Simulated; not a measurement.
# Charge state 0 of V_O in SiO2 (P3_121), part 2 of 2

Wanted: the geometry of V_O at charge 0 in SiO2 (P3_121), and the states that it brings. We take a cell of 54 host atoms with 1 O taken out.

Plane-wave PAW DFT, r2SCAN; relaxation and single points of a defect supercell.

So far. Step 2 (Relaxing the atoms, r2SCAN): Among the atoms that came to bonding distance: Si29–Si35 2.44 Å (from 3.06).

## Step 3: Single point on the relaxed structure

Level of this step: plane-wave PAW DFT, r2SCAN; single point of a neutral defect supercell on the structure relaxed with r2SCAN; PAW set soft_1.

Defect states can disperse in a cell of this size, so the energy is taken again at a 2×2×2 shifted mesh, on the relaxed structure. This run also reports how far each state near the gap is spread.

The sampling is now a 2×2×2 shifted mesh.

q0.point/input.yaml reads:

```yaml
crystal:
  checkpoint: "../q0.relax.run"
  host: checkpoint
basis:
  ecutwfc: 500
  xc_grid: 2
hamiltonian:
  xc: r2scan
  pseudopotentials: { kind: paw, paw: { folder: soft_1 } }
kpoints:
  mp_grid: { grid: [2, 2, 2], shift: [0.5, 0.5, 0.5] }
scf:
  occupations: { method: fermi_dirac, width: 0.01 }
  max_iter: 60
output:
  forces: true
  eigenvalues: true
  charged_corrections:
    epsilon: [2.49, 2.49, 2.52]
    static_epsilon: [4.64, 4.64, 4.86]
    defect_position: [0.480871, 0.374954, 0.558959]
  eigenstates: { localisation: true }
  populations: true
  band_densities: [{ bands: [v1, v1] }, { bands: [c1, c1] }]
  write_density: true
  write_potential: true
  volumetric_format: npy
  elf: true
checkpoint:
  read: "../q0.relax.run"
  write: "../q0.point.run"
  compress: false
  write_wavefunctions: false
  write_every: 100000
```

On the command line:

```bash
> dft run input.yaml --threads 4 --pin off --max-ram 7536MiB --backend cpu --events-out ev --progress --plain --runs-dir out
```

Numbers of over 12 decimals in the logs are rounded to 6 here.

The program printed:

```text
[...]
crystal.checkpoint: the structure is that of <dir>, a `relax` run, at its step 7: its result, under r2scan at a charge of 0 e; 53 atoms read, 0 with a starting moment; crystal.structure_sha256 for this input is
[...]
Crystal: 53 atoms, lattice volume = 681.598 Å³
Basis set: ecut = 500 eV, 17319 PW (Γ), exchange–correlation on 128×128×160 points (8 copies of the dense FFT grid, shifted against one another)
Bands: 194, of which v1, the nominal top of the filled ones, is band 141 counted from 1 (140 counted from 0)
Symmetry: 1 space group operations
[...]
k-points: 4 of 8 (time reversal used)
[...]
SCF iter   4: F=-31470.109555 eV  HF=-31470.109554 eV  |F-HF|=2.48e-8  |Δ(HF+E_count)|=   1.56e-7  Δρ=3.61e-6  dr2=7.27e-8  dr2_τ=3.87e-9  ethr=3.55e-11  ⟨swp⟩=11.0  Hψ=6671  notcnv=0
SCF 1 converged in 4 iterations: F = -31470.109555 eV  dr2 = 7.27e-8
[...]
SCF converged after 4 iterations
Free energy (F): -31470.109555 eV
[...]
Internal energy: -31470.109555 eV  (E = F + TS)
E sigma→0 (E₀):  -31470.109555 eV
Fermi energy:    5.730063 eV
[...]
--- Forces (eV/Å), atoms counted from 1 ---
  atom   1  Si     0.00199239    -0.00233847    -0.00654064
  atom   2  Si    -0.00114444    -0.00058940    -0.00760241
  [... 7 atoms left out ...]
  atom  10  O      0.00651190     0.00691394     0.01363635
  [... 1 atom left out ...]
  atom  12  O     -0.00464861    -0.00125075    -0.00038730
  [... 10 atoms left out ...]
  atom  23  O      0.00375679     0.00036423    -0.00092160
  [... 2 atoms left out ...]
  atom  26  O     -0.00960593     0.00278669     0.00376206
  [... 2 atoms left out ...]
  atom  29  Si     0.01664385    -0.02974017    -0.02044581
  [... 5 atoms left out ...]
  atom  35  Si    -0.02347417     0.00597628     0.03623260
  [... 6 atoms left out ...]
  atom  42  O      0.01251977     0.00358441    -0.01840720
  [... 2 atoms left out ...]
  atom  45  O     -0.01268338     0.02315519    -0.00807778
  atom  46  O      0.01138287    -0.01493735     0.00518524
  [... 2 atoms left out ...]
  atom  49  O     -0.00111084    -0.01028969    -0.03156383
  [... 4 atoms left out ...]
  max |Σ_I F_I| component: 5.00e-4 eV/Å
--- Band table (eV) ---
[...]
[... further k-points left out ...]
--- Löwdin populations: 53 sites ---
  site symbol       q [e]
     0     Si      2.1989
     1     Si      2.2007
  [... 7 atoms left out ...]
     9      O      6.7839
  [... 1 atom left out ...]
    11      O      6.7939
  [... 10 atoms left out ...]
    22      O      6.7948
  [... 2 atoms left out ...]
    25      O      6.7825
  [... 2 atoms left out ...]
    28     Si      2.6171
  [... 5 atoms left out ...]
    34     Si      2.6011
  [... 6 atoms left out ...]
    41      O      6.7856
  [... 2 atoms left out ...]
    44      O      6.7872
    45      O      6.7859
  [... 2 atoms left out ...]
    48      O      6.7818
  [... 4 atoms left out ...]
  spilling = 0.013733 (of n_electrons = 282.000000)
--- Band densities, each state counted as filled ---
  window                                       electrons  max residual (eV)  cut levels
  bands: [v1, v1]                               2.000000             2.0e-9           0
  bands: [c1, c1]                               2.000000             2.6e-4           0
```

Run time: 50 s. Hardware: 4 threads of Arm Neoverse V2, shared host; peak memory 3.2 GiB.

The column dr2 measures how far the density is from self-consistency, as an energy; F and HF (Harris–Foulkes) agree once it is small.

Under r2SCAN at a 2×2×2 shifted mesh the largest force component on this structure is 0.04 eV/Å.

States next to the filling edge at the first k-point, on the run's own zero (eigenstates.tsv). The participation number counts the atoms that a state is spread over, of 53; bands count from 0.

```
spin  band  energy (eV)  occupation  participation  largest share on  share
both   135        1.743        2.00           27.1               O15   0.08
both   136        1.788        2.00           28.5               O22   0.06
both   137        1.819        2.00           25.5               O20   0.09
both   138        1.848        2.00           31.1               O44   0.06
both   139        1.896        2.00           23.9               O27   0.10
both   140        2.500        2.00            7.9              Si29   0.22
both   141        9.234        0.00           16.9              Si35   0.16
both   142        9.415        0.00            9.7              Si35   0.21
both   143        9.589        0.00           18.0              Si29   0.16
both   144       10.273        0.00           29.6              Si35   0.10
both   145       10.533        0.00           39.1              Si29   0.06
```

Under r2SCAN at the first k-point of a 2×2×2 shifted mesh, the highest filled state is spread over 8 of 53 atoms, and the lowest empty one, 6.73 eV above it, is spread over 17 of 53 atoms.

Löwdin populations of the atoms near the centre, and their excess over far atoms of the same element, which can also hold differences between inequivalent host sites (the log counts sites from 0):

```
atom  distance from the centre (Å)  electrons  excess
Si35                          1.26      2.601   0.402
Si29                          1.37      2.617   0.418
 O46                          2.19      6.786  -0.006
 O10                          2.43      6.784  -0.008
 O26                          2.44      6.783  -0.009
 O49                          2.46      6.782  -0.010
 O42                          2.52      6.786  -0.006
 O45                          2.61      6.787  -0.005
```

Smooth density of the highest filled band in the bc plane at fractional x = 0.481, through the centre, with atoms of Si and O within 0.45 Å of it.

Ten steps, logarithmic in the rise over the least value, from '_' (0.00 Å⁻³) to '@' (0.30 Å⁻³), each cell a mean:
```
____..__________________________________________
________________________________________________
________________________________________________
________________________________________________
________________________________________________
__________________________....__________________
____________..::::..______........______________
__________::--++****==--::..........____________
________..==**##%%@@##==::..__..::::..__________
________::++##%%@@@@@@**::--==..::::..__________
________::++##@@@@@@%%**::--++==__..____________
______::::--**##%%##**==....--::________________
::--==**##--::++++++==::____..__________________
--++****##==__..::::..__________________....__..
--==--..::..____________________________________
__....__________________________________________
________________________________________________
________________________________________________
________________________________________________
________________________________________________
________________________________________________
________________________________________________
________________________________________________
________________________________________________
```
Columns run along b (8.5 Å), rows up along c (10.8 Å). Atoms in or near the plane, at fractional coordinates: Si at (0.00, 0.34), Si at (0.51, 0.17), O at (0.38, 0.06), O at (0.13, 0.45), Si at (0.98, 0.84), Si at (0.47, 0.65), O at (0.11, 0.95).

Smooth density of the lowest empty band in the bc plane at fractional x = 0.481, through the centre, with atoms of Si and O within 0.45 Å of it.

Values in units of 1e-2 Å⁻³, 13 rows by 16 columns, each cell a mean:
```
0.1 1.1 0.8 0.1 0.2 0.2 0.1 0.1 0.2 0.2 0.2 0.1 0.1 0.1 0.1 0.1
0.1 0.2 0.1 0.1 0.2 0.2 0.2 0.2 0.2 0.2 0.1 0.1 0.0 0.1 0.1 0.1
0.2 0.2 0.2 0.2 0.2 0.2 0.1 0.1 0.1 0.1 0.1 0.1 0.1 0.1 0.2 0.2
0.1 0.1 0.2 0.4 0.6 0.8 0.7 0.3 0.2 0.1 0.1 0.2 0.2 0.3 0.3 0.2
0.2 0.2 0.4 0.9 1.3 1.8 1.7 0.7 0.3 0.1 0.1 0.2 0.3 0.4 0.3 0.2
0.2 0.2 0.5 1.4 1.9 1.2 1.0 1.0 0.4 0.1 0.6 0.4 0.4 0.4 0.3 0.3
0.1 0.6 1.1 0.5 1.7 1.8 1.2 0.7 0.3 0.1 0.1 0.2 0.2 0.1 0.2 0.2
0.4 0.9 1.7 0.2 0.4 0.8 0.7 0.5 0.4 0.3 0.2 0.1 0.0 0.2 0.1 0.3
0.3 0.5 0.2 0.1 0.2 0.2 0.2 0.1 0.2 0.2 0.2 0.1 0.1 0.1 0.1 0.2
0.2 0.3 0.3 0.2 0.2 0.2 0.1 0.1 0.1 0.2 0.2 0.2 0.2 0.2 0.2 0.2
0.1 0.2 0.2 0.2 0.2 0.2 0.2 0.2 0.1 0.2 0.1 0.1 0.1 0.2 0.2 0.2
0.2 0.2 0.2 0.2 0.1 0.4 0.7 0.1 0.1 0.1 0.1 0.1 0.1 0.2 0.3 0.3
0.1 0.1 0.1 0.1 0.1 0.4 0.9 0.1 0.1 0.1 0.1 0.1 0.1 0.2 0.2 0.2
```
Columns run along b (8.5 Å), rows up along c (10.8 Å). Atoms in or near the plane, at fractional coordinates: Si at (0.00, 0.34), Si at (0.51, 0.17), O at (0.38, 0.06), O at (0.13, 0.45), Si at (0.98, 0.84), Si at (0.47, 0.65), O at (0.11, 0.95).

Electrostatic potential energy in the bc plane at fractional x = 0.481, through the centre, with atoms of Si and O within 0.45 Å of it. With pseudopotentials it is smooth inside the atoms' cores, unlike the true potential.

Ten even steps from '0' (-32 eV) to '9' (10 eV), each cell a mean:
```
830037778999999999999999
610048889999999999966876
123589999999999999844521
316899999999999999976305
126899999999999999998511
468999999988899999999754
889999998743478999999988
999999997202037999999999
999999987215127899999999
999988888621254479999999
999986678877785579999999
997565467899999999999999
961016678999999999999999
640017889999999999965776
024479999999999999943530
404899999999999999987503
115899999999999999998620
568999999987678999999875
899999999852115899999998
999999999721512789999999
999999998631203547999999
999999961013347536999999
999987740016889888999999
986676663259999999999999
```
Columns run along b (8.5 Å; values clipped at the 3rd and 97th percentile), rows up along c (10.8 Å). Atoms in or near the plane, at fractional coordinates: Si at (0.00, 0.34), Si at (0.51, 0.17), O at (0.38, 0.06), O at (0.13, 0.45), Si at (0.98, 0.84), Si at (0.47, 0.65), O at (0.11, 0.95).

## Step 4: What came out

```
charge                                                                 : 0
total moment                                                           : none, the run has no spin polarisation
energy gained in the first finished relaxation of this state as set up : 3.35 eV, from the randomly displaced start
largest displacement from the ideal sites                              : 0.50 Å
atoms nearest to the centre                                            : Si 1.26, Si 1.37, O 2.19, O 2.43, O 2.44, O 2.46, O 2.52 Å
highest filled state at the first k-point                              : spread over 8 of 53 atoms
lowest empty state at the first k-point                                : 6.73 eV above it, spread over 17 of 53 atoms
```

What this shows: At charge 0 the cell relaxes by 3.35 eV from its start (a figure that depends in part on that start) in its first finished relaxation; after the last one (r2SCAN) atoms stand up to 0.50 Å from the ideal sites; at the first k-point the highest filled state is spread over 8 of 53 atoms and the lowest empty one lies 6.73 eV above it. The energy fell by 3.346 eV from the randomly displaced start; against the sites as typed, O46 ends farthest off, by 0.50 Å, once the mean shift is taken out. Limits: the images are only 8.5 Å apart; r2SCAN makes the gap too small and tends to spread out bound carriers.

[Logs are printed without paths, hosts, clocks, repeated set-up lines and the standing remarks that a program may print on its own settings, such as how far it seeks lower states.]

[Hosts, paths, dates, database ids (printed as entryN), source tags and the programs' standing remarks are cut or masked in the printed files.]

[A defect's name tells the site on which it was built; relaxed atoms can leave that site.]

[For some hosts the program warned that the k-mesh of the response run may be too coarse for force constants and the static dielectric constant; such warnings are not shown here.]
